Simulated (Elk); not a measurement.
# BeSe: optical spectrum from first principles

Wanted: where BeSe starts to absorb, how strongly, and its refractive index. The cell comes from an older database entry, whose edges can differ from later determinations, mostly by under a per cent.

Program: Elk 11.2.3 (patched build). Level of theory: DFT, LDA, all-electron APW+lo, Dirac cores, scalar-relativistic bands, independent-particle optical response without local fields. Results are calculated unless marked as measured.

The database entry behind the starting cell differs from later determinations by our own check (about 1.3 % short), so it need not match the best structure at ambient conditions.

## (1) The starting structure

The structure is cubic, space group F-43m (No. 216). Conventional cell: a = 5.070 Å, b = 5.070 Å, c = 5.070 Å, α = 90.00°, β = 90.00°, γ = 90.00°. Nearest to Se lie 4 Be at 2.20 Å. Nearest to Be lie 4 Se at 2.20 Å. Farther neighbours and most contacts between anions are not listed.

## (2) Ground state

First the ground state: is it a metal or has it a gap?

This step: DFT, LDA, all-electron APW+lo, Dirac cores, scalar-relativistic bands, ground state (Elk 11.2.3 (patched build)).

elk.in

```
tasks
  0
  120

xctype
  3

nempty
  12

lorbcnd
  .true.

rgkmax
  7.0

swidth
  0.0018375

maxscl
  100

epsengy
  1e-05

sppath
  './'

avec
  0.000000000000 4.790455725926 4.790455725926
  4.790455725926 0.000000000000 4.790455725926
  4.790455725926 4.790455725926 0.000000000000

atoms
  2
  'Se.in'
  1
  0.750000000000 0.750000000000 0.750000000000   0.000 0.000 0.000
  'Be.in'
  1
  0.000000000000 0.000000000000 0.000000000000   0.000 0.000 0.000

ngridk
  11 11 11
```

On the command line:

```sh
$ OMP_NUM_THREADS=4 elk
```

The next run changes these lines of the input before it:

```diff
@@ -1,4 +1,6 @@
 tasks
-  0
-  120
+  121
+
+optcomp
+  1 1
 
@@ -17,9 +19,7 @@
 swidth
-  0.0018375
+  0.0055124
 
-maxscl
-  100
-
-epsengy
-  1e-05
+wplot
+  400 100 0
+  0.0 0.58799
```

**Question.** What will these runs give for the electronic dielectric constant ε∞, mean over x, y and z; and main peak of Im epsilon, first axis?

At this level (LDA, independent particles) BeSe has ε∞ = 6.65 and n = 2.59 at 1550 nm, and Im ε peaks at 6.1 eV. On the mesh the gap is 2.44 eV and the least direct gap 4.49 eV, so on this mesh the band edges lie at different points. Distinct maxima of Im ε, read by a parabola through the highest points, lie at 6.07 eV (22) and 7.01 eV (16).

| Quantity | Value |
| --- | --- |
| electronic dielectric constant ε∞, mean over x, y and z (by symmetry where fewer were run) (independent particles) | 6.65 |
| main peak of Im epsilon, first axis | 6.07 eV |

Excitons and phonon-assisted transitions are missing, and so are local fields; LDA gaps are as a rule too small, which pulls the onset down and ε∞ up. The sum runs over mesh points, so small or evenly spaced maxima can still be ripples of the mesh.

What the underlying runs cost (Elk, LDA, LAPW, BeSe, 2 atoms, k-mesh 11×11×11), all on 4 threads of Arm Neoverse N1, shared host:

| run | wall time |
| --- | --- |
| SCF | 25 s |
| independent-particle spectrum | 2.3 s |

Each time is that of one step. Some steps read the files of earlier runs, which need not all be listed here.

[Machine, clock and banner lines and Python warnings are left out of the logs.]

[Logs are printed without paths, hosts, clocks, repeated set-up lines and the standing remarks that a program may print on its own settings, such as how far it seeks lower states.]

[Hosts, paths, dates, database ids (printed as entryN), source tags and the programs' standing remarks are cut or masked in the printed files.]
